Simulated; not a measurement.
# Os (P6_3/mmc, 2 atoms in the cell): energy less the reference against strain, fitted and tested on a withheld row

System: Os (P6_3/mmc, 2 atoms in the cell), 2 Os in the cell. From the study “Os (P6_3/mmc, 2 atoms in the cell) under biaxial strain in the (0001) plane, that of a and b”.

Method: DFT LDA, scalar-relativistic, plane waves, PAW; PAW set soft_1. Settings shared by all rows: cutoff 420 eV. Spin-orbit coupling is left out, which can matter for the heavy elements here. The PAW files were made for PBE; the program adapts parts of them to the functional of the run, but their partial waves stay those of PBE, an approximation that was not tested in this session. Only the zone centre was solved, so an instability at another wavevector cannot show here.

Stress is positive in compression; energies are extrapolated to zero smearing, and E0 is that at rest; the edges not held and the atoms are relaxed in each cell; all runs use 18×18×12 k points and Methfessel-Paxton smearing of 0.2 eV.

Results; the value marked ? is withheld:

```csv
strain (%),energy less the reference (meV/atom)
-4,?
-3,81.5
-2,34.6
-1,8.2
0,0.0
1,7.6
2,28.9
3,62.6
4,107.4
```

Choose a law, fit it, and give the withheld energy less the reference (strain = -4 %).

**Law.** Counted from rest, the energy starts with the square of the strain, and a cubic term holds the first anharmonic part. In symbols, E = c2 x² + c3 x³, x in %, with energy less the reference in meV/atom.

**Fit.** Least squares on 7 rows gives c2 = 8.0257 and c3 = -0.33448.

```csv
strain (%),computed,fit,computed − fit
-3,81.5,81.26,0.24
-2,34.6,34.78,-0.18
-1,8.2,8.36,-0.16
1,7.6,7.69,-0.09
2,28.9,29.43,-0.53
3,62.6,63.20,-0.60
4,107.4,107.00,0.40
```

The cubic term is negative, so stretching costs less than compression of the same size.

**Prediction.** At strain = -4 % the law predicts 149.82 meV/atom. The computed value is 150.6 meV/atom, 0.78 above the prediction. The row lies beyond the fitted rows, so this is an extrapolation. The miss is 2.2 times the rms residual of the fit, 0.36.

Measured cost of this study's runs, whether or not they are used above (LDA, Os, 2 atoms, cutoff 420 eV), all on 4 threads of Arm Neoverse V1, shared host:

| run | k-mesh | runs | wall time |
| --- | --- | --- | --- |
| cell relaxation | 9×9×6 | 1 | 2.2 s |
| cell relaxation | 18×18×10 | 1 | 6.3 s |
| cell relaxation | 18×18×12 | 9 | 7.1 to 10 s each |
| DFPT phonons | 18×18×12 | 9 | 22 to 26 s each |

[Logs are printed without paths, hosts, clocks, repeated set-up lines and the standing remarks that a program may print on its own settings, such as how far it seeks lower states.]

[Hosts, paths, dates, database ids (printed as entryN), source tags and the programs' standing remarks are cut or masked in the printed files.]
